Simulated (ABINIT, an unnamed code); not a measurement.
## Sn (I4_1/amd): phonons and their coupling to the electrons

Wanted: the coupling constant λ of Sn (I4_1/amd) at ambient pressure.

Main program and level: ABINIT 10.8.3; DFT PBE, scalar-relativistic, plane waves, PseudoDojo norm-conserving pseudopotentials.

## Step 1: The structure

It takes space group I4_1/amd (No. 141, tetragonal). Conventional cell: a = 5.880 Å, b = 5.880 Å, c = 3.199 Å, α = 90.00°, β = 90.00°, γ = 90.00°. Nearest to Sn lie 6 Sn at 3.05 to 3.20 Å.

Structure file:

```cif
data_structure
_symmetry_space_group_name_H-M 'P 1'
_symmetry_Int_Tables_number 1
_cell_length_a 4.4550
_cell_length_b 4.4550
_cell_length_c 4.4550
_cell_angle_alpha 97.405
_cell_angle_beta 97.405
_cell_angle_gamma 137.923
_cell_volume 55.30
loop_
_atom_site_label
_atom_site_type_symbol
_atom_site_fract_x
_atom_site_fract_y
_atom_site_fract_z
_atom_site_occupancy
Sn1 Sn 0.75000 0.25000 0.50000 1
Sn2 Sn 0.00000 0.00000 0.00000 1
```

## Step 2: A probe with smearing

A first run with smearing and empty bands tells whether the crystal has a gap, which decides between fixed occupations and smearing later on.

Contents of probe.abi:

```
# ground state
tolvrs 1.0d-08
prtden 1
prtwf 1

# basis, mesh and filling
ecut 32.0
ngkpt 6 6 6
nshiftk 1
shiftk 0.0 0.0 0.0
istwfk *1
occopt 7
tsmear 0.005
nband 21
nstep 100
diemac 9.0
prtebands 0
prtgsr 0

# cell and atoms
acell 3*1.0 Angstrom
rprim 
    -2.940140455 2.940140455 1.599301989
    2.940140455 -2.940140455 1.599301989
    2.940140455 2.940140455 -1.599301989
ntypat 1
znucl 50
natom 2
typat 1 1
xred 
    0.75 0.25 0.5
    0.0 0.0 0.0
pp_dirpath "./pseudo"
pseudos "Sn.upf"
```

Launch:

```console
> OMP_NUM_THREADS=1 mpirun -n 16 abinit probe.abi > probe.log
```

Numbers of over 12 decimals in the logs are rounded to 6 here.

probe.abo, the main output file:

```text
[banners, grids, parts of the stress and lines that vanish by symmetry left out]
- input  file    -> probe.abi
- output file    -> probe.abo
- root for input  files -> probei
[...]
Symmetries : space group I4_1/a m d (#141); Bravais tI (body-center tetrag.)
[...]
mpw =        3256          nfft =       91125          nkpt =          30
[...]
== DATASET  1 ==================================================================
[...]
cutoff_energies: {ecut:  32.0, pawecutdg:  -1.0, }
[...]
ETOT  1  -157.48855702865    -1.575E+02 2.913E-01 1.956E+00
 ETOT  2  -157.61056428692    -1.220E-01 3.591E-03 2.367E+00
 ETOT  3  -157.61096430892    -4.000E-04 4.885E-03 3.254E-01
 ETOT  4  -157.61101687657    -5.257E-05 9.920E-04 4.424E-03
 ETOT  5  -157.61101784925    -9.727E-07 9.322E-04 1.209E-05
 ETOT  6  -157.61101785109    -1.834E-09 3.875E-04 6.886E-08
 ETOT  7  -157.61101785109    -6.537E-12 2.135E-04 4.142E-09
 At SCF step    7       vres2   =  4.14E-09 < tolvrs=  1.00E-08 =>converged.
[...]
sigma(1 1)= -2.00209314E-05  sigma(3 2)=  0.00000000E+00
  sigma(2 2)= -2.00209314E-05  sigma(3 1)=  0.00000000E+00
  sigma(3 3)=  2.89795626E-05  sigma(2 1)=  0.00000000E+00
[...]
convergence: {deltae: -6.537E-12, res2:  4.142E-09, residm:  2.135E-04, diffor: null, }
etotal    :  -1.57611018E+02
[...]
sigma(1 1)= -2.00209314E-05  sigma(3 2)=  0.00000000E+00
  sigma(2 2)= -2.00209314E-05  sigma(3 1)=  0.00000000E+00
  sigma(3 3)=  2.89795626E-05  sigma(2 1)=  0.00000000E+00
[...]
- sigma(1 1)= -5.89036139E-01  sigma(3 2)=  0.00000000E+00
- sigma(2 2)= -5.89036139E-01  sigma(3 1)=  0.00000000E+00
- sigma(3 3)=  8.52608169E-01  sigma(2 1)=  0.00000000E+00
[...]
fcart      2.6621637197E-31  1.5795504737E-30 -7.0474962437E-30
           strten     -2.0020931424E-05 -2.0020931424E-05  2.8979562637E-05
================================================================================

[key lines of the parts left out:]
pressure_GPa:   1.0849E-01
```

The job ended after 5.7 s (16 MPI ranks of Arm Neoverse V2, shared host; 89 s of CPU time).

Numbers from this step:

```
volume per atom   : 27.65 Å³
pressure          : 0.1085 GPa
gap on the k-mesh : 0 eV
```

No gap opens on this mesh, so smearing is kept; the printed pressure holds the stress of the finite basis too.

## Step 3: Relaxing the cell and atoms

The harmonic expansion needs vanishing forces, and a free crystal bears no stress, so cell and atoms are brought to rest. Stress is more sensitive to the basis than forces are: the last 3 Ha under the cutoff are smoothed with ecutsm, and the cutoff is raised above that of the later runs.

Contents of relax.abi:

```
# relaxation
ionmov 2
optcell 2
dilatmx 1.08
ntime 40
tolmxf 1.0d-05
tolvrs 1.0d-14
prtwf 0
prtden 0
chksymtnons 0

# basis, mesh and filling
ecut 40.0
ecutsm 3.0
ngkpt 10 10 10
nshiftk 1
shiftk 0.0 0.0 0.0
istwfk *1
occopt 7
tsmear 0.01
nband 21
nstep 100
diemac 1000000.0
prtebands 0
prtgsr 0

# cell and atoms
acell 3*1.0 Angstrom
rprim 
    -2.940140455 2.940140455 1.599301989
    2.940140455 -2.940140455 1.599301989
    2.940140455 2.940140455 -1.599301989
ntypat 1
znucl 50
natom 2
typat 1 1
xred 
    0.75 0.25 0.5
    0.0 0.0 0.0
pp_dirpath "./pseudo"
pseudos "Sn.upf"
```

Launch:

```console
> OMP_NUM_THREADS=1 mpirun -n 16 abinit relax.abi > relax.log
```

relax.abo, the main output file:

```text
[banners, grids, parts of the stress and lines that vanish by symmetry left out]
- input  file    -> relax.abi
- output file    -> relax.abo
- root for input  files -> relaxi
[...]
Symmetries : space group I4_1/a m d (#141); Bravais tI (body-center tetrag.)
[...]
mpw =        5729          nfft =      157464          nkpt =         102
[...]
== DATASET  1 ==================================================================
[...]
cutoff_energies: {ecut:  40.0, pawecutdg:  -1.0, }
[...]
ETOT  1  -157.46351634945    -1.575E+02 4.175E-01 2.463E+00
 ETOT  2  -157.61209394354    -1.486E-01 1.215E-02 6.915E+00
 ETOT  3  -157.61254641282    -4.525E-04 5.527E-03 2.889E+00
 ETOT  4  -157.61283922913    -2.928E-04 4.344E-03 1.413E-02
 ETOT  5  -157.61284111720    -1.888E-06 1.582E-03 1.060E-04
[...]
At SCF step   10       vres2   =  9.71E-15 < tolvrs=  1.00E-14 =>converged.
[...]
sigma(1 1)= -6.14907636E-05  sigma(3 2)=  0.00000000E+00
  sigma(2 2)= -6.14907636E-05  sigma(3 1)=  0.00000000E+00
  sigma(3 3)= -3.23961119E-05  sigma(2 1)=  0.00000000E+00
[...]
convergence: {deltae: -6.253E-13, res2:  9.713E-15, residm:  1.344E-04, diffor: null, }
etotal    :  -1.57612841E+02
[...]
ETOT  1  -157.61264578691    -1.576E+02 8.212E-05 4.488E+00
[...]
At SCF step   10       vres2   =  5.55E-16 < tolvrs=  1.00E-14 =>converged.
[...]
sigma(1 1)= -5.24505640E-05  sigma(3 2)=  0.00000000E+00
  sigma(2 2)= -5.24505640E-05  sigma(3 1)=  0.00000000E+00
  sigma(3 3)= -2.48970579E-05  sigma(2 1)=  0.00000000E+00
[...]
convergence: {deltae:  2.842E-13, res2:  5.546E-16, residm:  8.801E-06, diffor: null, }
etotal    :  -1.57612930E+02
[...]
ETOT  1  -157.60416325329    -1.576E+02 1.403E-04 1.390E+02
[...]
At SCF step   11       vres2   =  1.74E-16 < tolvrs=  1.00E-14 =>converged.
[...]
sigma(1 1)= -6.14236442E-06  sigma(3 2)=  0.00000000E+00
  sigma(2 2)= -6.14236442E-06  sigma(3 1)=  0.00000000E+00
  sigma(3 3)=  1.28896928E-05  sigma(2 1)=  0.00000000E+00
[...]
convergence: {deltae: -1.933E-12, res2:  1.743E-16, residm:  1.547E-05, diffor: null, }
etotal    :  -1.57613165E+02
[...]
ETOT  1  -157.61314074096    -1.576E+02 5.754E-06 4.214E-01
[...]
At SCF step   10       vres2   =  6.88E-17 < tolvrs=  1.00E-14 =>converged.
[...]
sigma(1 1)= -3.52533510E-06  sigma(3 2)=  0.00000000E+00
  sigma(2 2)= -3.52533510E-06  sigma(3 1)=  0.00000000E+00
  sigma(3 3)=  1.42744131E-05  sigma(2 1)=  0.00000000E+00
[...]
convergence: {deltae:  5.514E-12, res2:  6.877E-17, residm:  7.639E-07, diffor: null, }
etotal    :  -1.57613169E+02
[...]
ETOT  1  -157.61308068965    -1.576E+02 3.258E-05 1.365E+00
[...]
sigma(1 1)=  1.42918661E-06  sigma(3 2)=  0.00000000E+00
  sigma(2 2)=  1.42918661E-06  sigma(3 1)=  0.00000000E+00
[...]
convergence: {deltae: -1.705E-13, res2:  2.579E-16, residm:  8.359E-07, diffor: null, }
etotal    :  -1.57613178E+02
[...]
ETOT  1  -157.61311374330    -1.576E+02 2.187E-02 8.836E-01
[...]
convergence: {deltae: -3.695E-12, res2:  3.663E-16, residm:  8.562E-04, diffor: null, }
etotal    :  -1.57613188E+02
[...]
ETOT  1  -157.61310804247    -1.576E+02 5.335E-02 1.209E+00
[...]
convergence: {deltae:  4.178E-12, res2:  1.507E-16, residm:  1.933E-07, diffor: null, }
etotal    :  -1.57613195E+02
[...]
ETOT  1  -157.61314670120    -1.576E+02 1.421E+01 7.958E-01
[...]
At SCF step   10       vres2   =  1.02E-16 < tolvrs=  1.00E-14 =>converged.
[...]
sigma(2 2)=  1.20212336E-06  sigma(3 1)=  0.00000000E+00
  sigma(3 3)=  4.97321550E-07  sigma(2 1)=  0.00000000E+00
[...]
convergence: {deltae:  4.917E-12, res2:  1.016E-16, residm:  2.691E-03, diffor: null, }
etotal    :  -1.57613197E+02
[...]
ETOT  1  -157.61319221672    -1.576E+02 3.784E+00 7.910E-02
[...]
ETOT  8  -157.61319741870    -4.547E-12 2.099E-07 5.397E-13
 ETOT  9  -157.61319741870     4.491E-12 1.819E-07 3.248E-15
 At SCF step    9       vres2   =  3.25E-15 < tolvrs=  1.00E-14 =>converged.
[...]
sigma(1 1)=  3.63586035E-08  sigma(3 2)=  0.00000000E+00
  sigma(2 2)=  3.63586035E-08  sigma(3 1)=  0.00000000E+00
  sigma(3 3)= -3.06305518E-08  sigma(2 1)=  0.00000000E+00
[...]
convergence: {deltae:  4.491E-12, res2:  3.248E-15, residm:  1.819E-07, diffor: null, }
etotal    :  -1.57613197E+02
[...]
At Broyd/MD step   9, gradients are converged :
[...]
sigma(1 1)=  3.63586035E-08  sigma(3 2)=  0.00000000E+00
  sigma(2 2)=  3.63586035E-08  sigma(3 1)=  0.00000000E+00
  sigma(3 3)= -3.06305518E-08  sigma(2 1)=  0.00000000E+00
[...]
- sigma(1 1)=  1.06970705E-03  sigma(3 2)=  0.00000000E+00
- sigma(2 2)=  1.06970705E-03  sigma(3 1)=  0.00000000E+00
- sigma(3 3)= -9.01181948E-04  sigma(2 1)=  0.00000000E+00
[...]
fcart     -6.6349045199E-31  1.7460275052E-31 -9.1592492719E-31
           strten      3.6358603548E-08  3.6358603548E-08 -3.0630551815E-08
================================================================================

[key lines of the parts left out:]
pressure_GPa:  -4.1274E-04
Total energy (etotal) [Ha]= -1.57613197418699E+02
```

Run time: 4.3 min. Hardware: 16 MPI ranks.

The steps of the relaxation:

| step | energy less that of the first step (eV) | largest force (eV/Å) | volume (Å³) |
| --- | --- | --- | --- |
| 1 | 0.0000 | 0.0000 | 55.30 |
| 2 | -0.0024 | 0.0000 | 55.56 |
| 3 | -0.0088 | 0.0000 | 56.99 |
| 4 | -0.0089 | 0.0000 | 57.07 |
| 5 | -0.0092 | 0.0000 | 57.20 |
| 6 | -0.0095 | 0.0000 | 57.23 |
| 7 | -0.0096 | 0.0000 | 57.13 |
| 8 | -0.0097 | 0.0000 | 57.02 |
| 9 | -0.0097 | 0.0000 | 56.99 |

| conventional cell, symmetrised | before | after | change |
| --- | --- | --- | --- |
| a (Å) | 5.880 | 5.977 | +1.6 % |
| b (Å) | 5.880 | 5.977 | +1.6 % |
| c (Å) | 3.199 | 3.190 | -0.3 % |
| volume (Å³/atom) | 27.65 | 28.49 | +3.1 % |

Final coordinates:

```xyz
2
Lattice="-2.9885 2.9885 1.5952 2.9885 -2.9885 1.5952 2.9885 2.9885 -1.5952" Properties=species:S:1:pos:R:3 pbc="T T T"
Sn    0.0000    2.9885    0.7976
Sn    0.0000    0.0000    0.0000
```

Read from the output:

| Item | Value |
| --- | --- |
| volume per atom | 28.49 Å³ |
| pressure | -4.13e-4 GPa |

The volume changes by +3.1 % in this run and stands +3.1 % from the first cell.

## Step 4: Ground state

First-order wavefunctions inherit every error of the ground state, hence the very tight tolvrs. Smearing stays on, as the first look found no gap above 0.3 eV.

Contents of gs.abi:

```
# ground state
tolvrs 1.0d-16
prtden 1
prtwf 1

# basis, mesh and filling
ecut 32.0
ngkpt 10 10 10
nshiftk 1
shiftk 0.0 0.0 0.0
istwfk *1
occopt 7
tsmear 0.01
nband 21
nstep 100
diemac 1000000.0
prtebands 0
prtgsr 0

# cell and atoms
acell 3*1.0 Angstrom
rprim 
    -2.988549811 2.988549811 1.595180133
    2.988549811 -2.988549811 1.595180133
    2.988549811 2.988549811 -1.595180133
ntypat 1
znucl 50
natom 2
typat 1 1
xred 
    0.75 0.25 0.5
    0.0 0.0 0.0
pp_dirpath "./pseudo"
pseudos "Sn.upf"
```

Launch:

```console
> OMP_NUM_THREADS=1 mpirun -n 16 abinit gs.abi > gs.log
```

gs.abo, the main output file:

```text
[banners, grids, parts of the stress and lines that vanish by symmetry left out]
- input  file    -> gs.abi
- output file    -> gs.abo
- root for input  files -> gsi
[...]
Symmetries : space group I4_1/a m d (#141); Bravais tI (body-center tetrag.)
[...]
mpw =        3352          nfft =       91125          nkpt =         102
[...]
== DATASET  1 ==================================================================
[...]
cutoff_energies: {ecut:  32.0, pawecutdg:  -1.0, }
[...]
ETOT  1  -157.48448120303    -1.575E+02 3.268E-01 1.706E+00
 ETOT  2  -157.61179075876    -1.273E-01 1.739E-02 2.623E+00
 ETOT  3  -157.61218018938    -3.894E-04 1.177E-03 6.233E-01
 ETOT  4  -157.61228088799    -1.007E-04 7.311E-04 6.665E-03
 ETOT  5  -157.61228237807    -1.490E-06 5.308E-04 4.506E-05
[...]
ETOT 10  -157.61228238722    -4.150E-12 7.022E-05 1.713E-15
 ETOT 11  -157.61228238722     2.217E-12 5.891E-05 3.366E-17
 At SCF step   11       vres2   =  3.37E-17 < tolvrs=  1.00E-16 =>converged.
[...]
sigma(1 1)=  4.42827063E-05  sigma(3 2)=  0.00000000E+00
  sigma(2 2)=  4.42827063E-05  sigma(3 1)=  0.00000000E+00
  sigma(3 3)=  4.41622803E-05  sigma(2 1)=  0.00000000E+00
[...]
convergence: {deltae:  2.217E-12, res2:  3.366E-17, residm:  5.891E-05, diffor: null, }
etotal    :  -1.57612282E+02
[...]
sigma(1 1)=  4.42827063E-05  sigma(3 2)=  0.00000000E+00
  sigma(2 2)=  4.42827063E-05  sigma(3 1)=  0.00000000E+00
  sigma(3 3)=  4.41622803E-05  sigma(2 1)=  0.00000000E+00
[...]
- sigma(1 1)=  1.30284220E+00  sigma(3 2)=  0.00000000E+00
- sigma(2 2)=  1.30284220E+00  sigma(3 1)=  0.00000000E+00
- sigma(3 3)=  1.29929914E+00  sigma(2 1)=  0.00000000E+00
[...]
fcart      3.6317372080E-30  4.8888770108E-30  1.1776177631E-29
           strten      4.4282706291E-05  4.4282706291E-05  4.4162280271E-05
================================================================================

[key lines of the parts left out:]
pressure_GPa:  -1.3017E+00
```

Wall time 21 s (16 MPI ranks).

Read from the output:

* pressure: -1.302 GPa

The cell stands at -1.3 GPa: the relaxation ran with a smoothed and higher cutoff, and the difference is a stress of the finite basis.

(Continued in part 2 of 6.)

[Host names and launcher messages were left out of these logs when they were recorded.]

[Logs are printed without paths, hosts, clocks, repeated set-up lines and the standing remarks that a program may print on its own settings, such as how far it seeks lower states.]

[Hosts, paths, dates, database ids (printed as entryN), source tags and the programs' standing remarks are cut or masked in the printed files.]
